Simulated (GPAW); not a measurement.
# Bands by layer and vacuum level of the (100) face of fcc Al (5-atom slab), part 2 of 3

Aim: the bands that angle-resolved photoemission would see on the (100) face of fcc Al (5-atom slab), and the vacuum level.

From the literature, measured:
- Work function, clean Al(100): 4.41 eV (quoted literature experimental value). Quoted in “Microstructure, Corrosion and Mechanical Properties of TiC Particles/Al-5Mg Composite Fillers for Tungsten Arc Welding of 5083 Aluminum Alloy”, 2019, pmc:6766326.
- Band energy, surface-state band bottom at Gamma-bar, energy below Fermi level: 2.76 eV (angle-resolved UPS (He I); sputtered and annealed clean single-crystal surface; Band bottom from a parabolic fit to the photoemission dispersion; Table II credits the experimental values to ref. 10). Quoted in “Theoretical analysis of the electronic structure of the stable and metastable c(2x2) phases of Na on Al(001): Comparison with angle-resolved ultra-violet photoemission spectra”, 1998, arxiv:cond-mat/9808012.

GPAW 26.7.0; DFT, PBEsol, PAW datasets of GPAW, plane waves, scalar-relativistic.

So far, work function, upper face (eV): step 2 (relaxing the atoms) 4.31.

### 3. Layer-resolved bands, DOS and potential

This is the main run. States are solved along the surface zone's path and weighed by where they lie along the normal, since photoemission sees the top layers.

run.py reads:

```python
import json
import numpy as np
from ase import Atoms
from ase.parallel import paropen
from gpaw import GPAW, PW, FermiDirac, Mixer, MixerDif, setup_paths

setup_paths.insert(0, '.')
atoms = Atoms(['Al', 'Al', 'Al', 'Al', 'Al'],
              cell=[[2.863782, 0.0, 0.0], [0.0, 2.863782, 0.0], [0.0, 0.0, 22.1]],
              scaled_positions=[[-0.0, -0.0, 0.686391], [0.5, 0.5, 0.594303], [0.0, 0.0, 0.5], [0.5, 0.5, 0.405697], [0.0, 0.0, 0.313609]],
              pbc=(True, True, True))
params = dict(mode=PW(420),
              xc='PBEsol',
              kpts={'size': (14, 14, 1), 'gamma': True},
              occupations=FermiDirac(0.05),
              nbands=-8,
              maxiter=200,
              txt='gs.txt',
              mixer=Mixer(0.05, 8, 80))
atoms.calc = calc = GPAW(**params)
atoms.get_potential_energy()
ef = calc.get_fermi_level()
nk, ns = len(calc.get_ibz_k_points()), calc.get_number_of_spins()
out = dict(free=atoms.get_potential_energy(force_consistent=True), ef=ef, nel=calc.get_number_of_electrons(), cell=atoms.cell[:], frac=atoms.get_scaled_positions(wrap=False),
           eig=[[calc.get_eigenvalues(k, s) for k in range(nk)] for s in range(ns)], forces=atoms.get_forces(apply_constraint=False))
out['v'] = calc.get_electrostatic_potential().mean(axis=(0, 1))
out['site_potential'] = calc.get_atomic_electrostatic_potentials()
dos = calc.dos(shift_fermi_level=False)
e = ef + np.arange(-30, 12, 0.05)
out['e'], out['dos'] = e - ef, dos.raw_dos(e, width=0.15)
kpts = [[0.5, 0.5, 0.0], [0.475, 0.475, 0.0], [0.45, 0.45, 0.0], [0.425, 0.425, 0.0], ..., [0.5, 0.464286, 0.0]]  # list cut here
bands = calc.fixed_density(kpts=kpts, symmetry='off', txt='bands.txt', convergence={'bands': -2})
out['band_e'] = [[bands.get_eigenvalues(k, s) for k in range(len(kpts))] for s in range(ns)]
bands.write('bands.gpw', mode='all')
with paropen('out.json', 'w') as f:
    json.dump(out, f, default=lambda a: a.tolist())
```

Started as:

```
$ gpaw-setup -f PBEsol Al > setup.log
$ OMP_NUM_THREADS=1 mpirun -n 2 gpaw python run.py > run.log
```

Numbers of over 12 decimals in the logs are rounded to 6 here.

Output:

```text
__  _  _
 | _ |_)|_||  |
 |__||  | ||/\| - 26.7.0

units:  Angstrom and eV
cores:  2
OpenMP: True

Versions:

Paths:
        _gpaw.cpython-312-x86_64-linux-gnu.so

Git-hashes:

OMP_NUM_THREADS: 1

Environment variables:
  GPAW_CPUPY:          False
  GPAW_DEBUG:          False
  GPAW_MPI_BACKEND:    cgpaw
  GPAW_MPI_OPTIONS:    None
  GPAW_NO_C_EXTENSION: False
  GPAW_NO_GPU_MPI:     False
  GPAW_TRACE:          False
  GPAW_USE_GPUS:       False

Input parameters:
  mode=PW(ecut=420.0),
  kpts=MonkhorstPack(size=(14, 14, 1), gamma=True),
  maxiter=200,
  mixer=Pulay(name='pulay', nmaxold=8, beta=0.05, weight=80, sigma=0.015, g_ss=None),
  nbands=-8,
  occupations=Occupations(name='fermi-dirac', width=0.05, fixmagmom=False),
  xc=XC(name='PBEsol')

Diagonalizing LCAO Hamiltonian
Converting LCAO to pw mode
   .------.
  /|      |
 * |      |
 | |      |
 | |      |
 | |      |
 | |      |
 | |      |
 | |      |
 | |      |
 Al|      |
 | |      |
 | | Al   |
 | |      |
 | |      |
 Al|      |
 | |      |
 | | Al   |
 | |      |
 | |      |
 | |      |
 Al|      |
 | |      |
 | |      |
 | |      |
 | |      |
 | |      |
 | .------.
 |/      /
 *------*

Atoms  # Å, Bohr magnetons
|   | symbol |        x |        y |         z |    initial magnetic moments |
|---|--------|----------|----------|-----------|-----------------------------|
| 0 |     Al | 0.000000 | 0.000000 | 15.169241 | ( 0.0000,  0.0000,  0.0000) |
| 1 |     Al | 1.431891 | 1.431891 | 13.134096 | ( 0.0000,  0.0000,  0.0000) |
| 2 |     Al | 0.000000 | 0.000000 | 11.050000 | ( 0.0000,  0.0000,  0.0000) |
| 3 |     Al | 1.431891 | 1.431891 |  8.965904 | ( 0.0000,  0.0000,  0.0000) |
| 4 |     Al | 0.000000 | 0.000000 |  6.930759 | ( 0.0000,  0.0000,  0.0000) |

Unit cell  # Å
| periodic |        x |        y |         z |   lengths |    angles |
|----------|----------|----------|-----------|-----------|-----------|
|      yes | 2.863782 | 0.000000 |  0.000000 |  2.863782 | 90.000000 |
|      yes | 0.000000 | 2.863782 |  0.000000 |  2.863782 | 90.000000 |
|      yes | 0.000000 | 0.000000 | 22.100000 | 22.100000 | 90.000000 |

Number of symmetries: 16
Symmetry operations  # r_c * U_cc + t_c -> r_c
|    | kind |            matrix            |
|----|------|------------------------------|
|  0 |  E   |  1, 0, 0,  0, 1, 0,  0, 0, 1 |
|  1 |  σ   |  1, 0, 0,  0, 1, 0,  0, 0,-1 |
|  2 |  σ   |  1, 0, 0,  0,-1, 0,  0, 0, 1 |
|  3 |  C2  |  1, 0, 0,  0,-1, 0,  0, 0,-1 |
|  4 |  σ   |  0, 1, 0,  1, 0, 0,  0, 0, 1 |
|  5 |  C2  |  0, 1, 0,  1, 0, 0,  0, 0,-1 |
|  6 |  C4  |  0, 1, 0, -1, 0, 0,  0, 0, 1 |
|  7 |  S4  |  0, 1, 0, -1, 0, 0,  0, 0,-1 |
|  8 |  C4  |  0,-1, 0,  1, 0, 0,  0, 0, 1 |
|  9 |  S4  |  0,-1, 0,  1, 0, 0,  0, 0,-1 |
| 10 |  σ   |  0,-1, 0, -1, 0, 0,  0, 0, 1 |
| 11 |  C2  |  0,-1, 0, -1, 0, 0,  0, 0,-1 |
| 12 |  σ   | -1, 0, 0,  0, 1, 0,  0, 0, 1 |
| 13 |  C2  | -1, 0, 0,  0, 1, 0,  0, 0,-1 |
| 14 |  C2  | -1, 0, 0,  0,-1, 0,  0, 0, 1 |
| 15 |  i   | -1, 0, 0,  0,-1, 0,  0, 0,-1 |

BZ-sampling:
  Number of BZ points: 196
  Number of IBZ points: 36

  Monkhorst-Pack size: [14, 14, 1]
  Monkhorst-Pack shift: [0.035714, 0.035714, 0.0]

K-points  # in reciprocal-cell coordinates
|     |                                coordinates |     weight |
|-----|--------------------------------------------|------------|
|   0 | (  0.00000000,   0.00000000,   0.00000000) | 0.00510204 |
|   1 | (  0.07142857,   0.00000000,   0.00000000) | 0.02040816 |
|   2 | (  0.07142857,   0.07142857,   0.00000000) | 0.02040816 |
|   3 | (  0.14285714,   0.00000000,   0.00000000) | 0.02040816 |
|   4 | (  0.14285714,   0.07142857,   0.00000000) | 0.04081633 |
|   5 | (  0.14285714,   0.14285714,   0.00000000) | 0.02040816 |
|   6 | (  0.21428571,   0.00000000,   0.00000000) | 0.02040816 |
|   7 | (  0.21428571,   0.07142857,   0.00000000) | 0.04081633 |
|   8 | (  0.21428571,   0.14285714,   0.00000000) | 0.04081633 |
|   9 | (  0.21428571,   0.21428571,   0.00000000) | 0.02040816 |
| ... |                                            |            |
|  35 | (  0.50000000,   0.50000000,   0.00000000) | 0.00510204 |

Plane wave coefficients: 3569
Cutoff: 420.0 eV

Spin-components: 1 (collinear spins)
Bands:           15
Projectors:      25
Spin-degeneracy: 2
Datatype:        complex128

  Storage: CPU
  Wave functions: 30_663_360 bytes (15_331_680 per core)
  Projectors: 38_840_256 bytes (19_420_128 per core)

Parallelization:
  kpt:    2
  domain: 1
  band:   1

Density:
  Valence electrons: 15.0
  Components: 1
  Grid points: [ 14  14 105]
  Charge: 0.0  # |e|

Potential:
  Grid points: [ 14  14 105]

species:
  Al:
    name:    Aluminium
    Z:       13.0
    valence: 3
    core:    10
    charge:  0.0  # [|e|]
    compensation charges:
      type: gauss
      rc: 0.34  # [Å]
      lmax: 2
    cutoffs:
      filter: 1.91  # [Å]
      core: 2.36  # [Å]
    projectors
    | kind |    occ | energy [eV] | rcut [Å] |
    |------|--------|-------------|----------|
    |   3s |  2.000 |      -7.715 |    1.085 |
    |   3p |  1.000 |      -2.689 |    1.085 |
    |    s |        |      19.497 |    1.085 |
    |    p |        |      24.522 |    1.085 |
    |    d |        |       0.000 |    1.085 |

    Using partial waves for Al as LCAO basis

Reference energy: -32950.638634  # eV

eigensolver:
  PPCG
  Converge bands: occupied
  niter=2

density mixing:
  Pulay-Mixer
  Linear mixing parameters: 0.05
  Old densities: 8
  Fourier metric: weight=80, sigma=0.015

occupation numbers:
  Fermi-Dirac:
    width: 0.0500  # eV

poisson solver:
  ecut: 3360.0  # eV

xc functional:
  name: PBEsol with 2 nearest neighbor stencil

Initialization done in: 1.830 s

convergence criteria:
- Maximum [total energy] change in last 3 cyles: 0.0005 eV / valence electron
- Maximum integral of absolute [dens]ity change: 0.0001 electrons / valence electron
- Maximum integral of absolute [eigenst]ate change: 4e-08 eV^2 / valence electron
maximum number of iterations: 200

SCF iterations
|iter     |     time |      energy | eigst |  dens |
|---------|----------|-------------|-------|-------|
|iter:   1|          |  -19.501718 | -0.16 |       |
|iter:   2|          |  -19.392352 | -1.57 | -0.90 |
|iter:   3|          |  -19.354084 | -2.67 | -0.96 |
|iter:   4|          |  -19.298804 | -2.64 | -1.01 |
|iter:   5|          |  -19.319980 | -3.05 | -1.22 |
|iter:   6|          |  -19.289422 | -3.13 | -1.43 |
|iter:   7|          |  -19.289815 | -3.90 | -1.92 |
|iter:   8|          |  -19.287372c| -3.99 | -2.04 |
|iter:   9|          |  -19.287339c| -5.23 | -2.75 |
|iter:  10|          |  -19.287317c| -5.52 | -2.78 |
|iter:  11|          |  -19.287341c| -6.23 | -3.31 |
|iter:  12|          |  -19.287333c| -6.80 | -3.66 |
|iter:  13|          |  -19.287331c| -7.55c| -4.00 |
|iter:  14|          |  -19.287331c| -8.07c| -4.64c|

Converged in 14 steps
SCF loop duration: 16.057 s (1.147 s/step)
Energy contributions relative to reference atoms: (reference = -32950.638634)

Energy contributions:
  Kinetic:          12.891695
  Coulomb:          -6.145447
  Zero:             -0.024089
  External:          0.000000
  Xc:              -25.997436
  Entropy:          -0.024108
  Spinorbit:         0.000000
  ----------------------------
  Free energy:     -19.299386
  Extrapolated:    -19.287331

dipole moment: (-14.797946, -14.797946, -0.000027)  # |e|*Ang

Fermi level: 0.938
Eigenvalues  # (at kpt = [0.000, 0.000, 0.000])
| band index |      eig [eV] | occ [0-2] |
|------------|---------------|-----------|
|          0 |        -9.701 |     2.000 |
|          1 |        -8.854 |     2.000 |
|          2 |        -7.393 |     2.000 |
|          3 |        -5.439 |     2.000 |
|          4 |        -3.067 |     2.000 |
|          5 |        -1.202 |     2.000 |
|          6 |         1.785 |     0.000 |
|          7 |         3.982 |     0.000 |
|          8 |         4.892 |     0.000 |
|          9 |         6.178 |     0.000 |
|         10 |         6.299 |     0.000 |
|         11 |         6.926 |     0.000 |
|         12 |         6.926 |     0.000 |
|         13 |         7.648 |     0.000 |
|         14 |         7.648 |     0.000 |

No gap
No difference between direct/indirect transitions

Forces  # eV/Ang
|        x |       y |        z |
|----------|---------|----------|
| -0.00000 | 0.00000 | -0.02615 |  # Al   0
| -0.00000 | 0.00000 | -0.09325 |  # Al   1
|  0.00000 | 0.00000 |  0.00000 |  # Al   2
| -0.00000 | 0.00000 |  0.09325 |  # Al   3
| -0.00000 | 0.00000 |  0.02615 |  # Al   4

Force computation time: 0.177  # s
```

Run time: 53 s. Hardware: 2 MPI ranks of Intel Xeon at 2.80GHz (Skylake/Cascade Lake), shared host; 1.7 min of CPU time.

Numbers from this step:

| Item | Value |
| --- | --- |
| free energy | -19.30 eV |
| Fermi energy | 0.9383 eV |
| work function, upper face | 4.343 eV |
| work function, lower face | 4.343 eV |
| DOS at the Fermi level | 2.781 states/eV/cell |

A(k,E), total over k along the path and E. Zero: Fermi level.

Ten even steps from '_' (0.01 eV⁻¹) to '@' (5.15 eV⁻¹), each cell a mean:
```
**++==..::==::--::--..______..--::..____--____..--::::----##
====::::--++--::::__::------::::::__::..--..----::::__++**--
..--__==++==--::__________________::__::__::..::::____****..
--++**++----==..________________--..::....----..____..++--==
@@##==::==::--..__________________::--..::________..==..**@@
++--++------..::________________::==..::..________--::__++++
**==----::--____::______________--::::::..______==--__::--++
**++::--::....____::..______..::..::::......::==--____==..++
--::==--..__..______::------::____..::::..++==::____--::----
**==::__..____::__________________::--..::..______::--..==++
::--::__..____..::______________::........______..==..--==::
__......__..____..::__________::..__::--::____::++..::==--__
__::....__..______..--::....--..______--..==++++....==--..__
____--....__::________..::..________::--::--::____==----____
____....::__....__________________......==____..++--==______
____..::__..__::__________________::__::::..--++--++..______
______::....____::______________::____..--**==::++::________
______........____::..______..::____....::::--**::__________
______..::__::______::------::______::__::**==..____________
________::..__::__________________......::__________________
________..::__....______________....__::____________________
__________::::__....__________..::__::..____________________
```
Columns: k along the path (Å⁻¹) from 0 to 3.75; rows upwards: E (eV) from -7.7 to 1.50.

A(k,E), top over k along the path and E. Zero: Fermi level.

Ten even steps from '_' (0.00 eV⁻¹) to '@' (1.89 eV⁻¹), each cell a mean:
```
**++==..::==::--::--..______..--::..____--____..--::::--==##
====..::==++::::..__::------::::::__....--::----::::__==**--
..--__++++==--::__________________..__::__::..::::____++**..
====**++----==..________________::..::....----::____..==--==
@@##--..==----..__________________::--..::__________==__++@@
==::--::==--..::________________..==__--..________--::__====
==----==..--____::______________--::::::..______--::__::--==
**++----......____::..______..::..::--......::==--____--..**
--::--::..__::..____::------::____..--....====::____--::--==
==--..__..____::__________________----..::..______::--..++==
..--..__..____..::______________::........______..==..==--..
__......__..____..::__________::::__..--::____::++..::==::__
__....____..______..--::..::--..______::..--++++....++::____
____--....__..________::::::________::--::--..____++--::____
______....__....__________________....__==____..++----______
____..::__..__::__________________::__::::..--**----..______
______::....____::______________::____..--##++::--..________
______......______::..______..::____....::..::==..__________
________::__..______::::::::::______..__::==::______________
________..::__..__________________..__..::__________________
__________::__....______________....__::____________________
__________..::__....__________....__::..____________________
```
Columns: k along the path (Å⁻¹) from 0 to 3.75; rows upwards: E (eV) from -7.7 to 1.50.

A(k,E), middle over k along the path and E. Zero: Fermi level.

Values in eV⁻¹, 12 rows by 16 columns, each cell a mean:
```
0.79 0.48 0.45 0.59 0.39 0.23 0.19 0.22 0.42 0.19 0.24 0.15 0.18 0.22 0.58 0.80
0.44 0.43 0.73 0.53 0.17 0.03 0.07 0.04 0.20 0.21 0.18 0.22 0.21 0.08 0.77 0.32
1.05 0.72 0.52 0.53 0.06 0.01 0.01 0.01 0.14 0.37 0.27 0.12 0.04 0.22 0.41 1.15
1.07 0.66 0.52 0.19 0.22 0.04 0.01 0.02 0.25 0.32 0.31 0.09 0.24 0.55 0.28 1.03
0.44 0.73 0.34 0.13 0.05 0.25 0.26 0.26 0.13 0.34 0.19 0.64 0.56 0.11 0.51 0.34
0.87 0.28 0.18 0.05 0.11 0.02 0.04 0.03 0.06 0.33 0.30 0.13 0.07 0.53 0.23 0.91
0.24 0.21 0.16 0.11 0.08 0.15 0.05 0.11 0.14 0.15 0.45 0.31 0.68 0.31 0.59 0.29
0.05 0.27 0.19 0.22 0.02 0.05 0.15 0.09 0.02 0.19 0.42 0.52 0.16 0.33 0.76 0.03
0.01 0.27 0.21 0.11 0.22 0.02 0.01 0.01 0.10 0.21 0.41 0.27 0.35 0.96 0.11 0.01
0.01 0.21 0.16 0.21 0.18 0.27 0.07 0.17 0.29 0.10 0.33 0.80 1.11 0.29 0.02 0.01
0.00 0.03 0.35 0.20 0.09 0.12 0.32 0.22 0.04 0.24 0.22 0.53 0.12 0.02 0.01 0.00
0.00 0.01 0.26 0.12 0.28 0.06 0.01 0.02 0.25 0.13 0.31 0.04 0.02 0.01 0.01 0.00
```
Columns: k along the path (Å⁻¹) from 0 to 3.75; rows upwards: E (eV) from -7.7 to 1.50.

[end of part 2 of 3]

[Logs are printed without paths, hosts, clocks, repeated set-up lines and the standing remarks that a program may print on its own settings, such as how far it seeks lower states.]

[Hosts, paths, dates, database ids (printed as entryN), source tags and the programs' standing remarks are cut or masked in the printed files.]

[Maps of the electrostatic potential energy from the unnamed code leave out the sawtooth potential of an applied field or a dipole correction, so their vacuum need not be flat; work functions include it.]
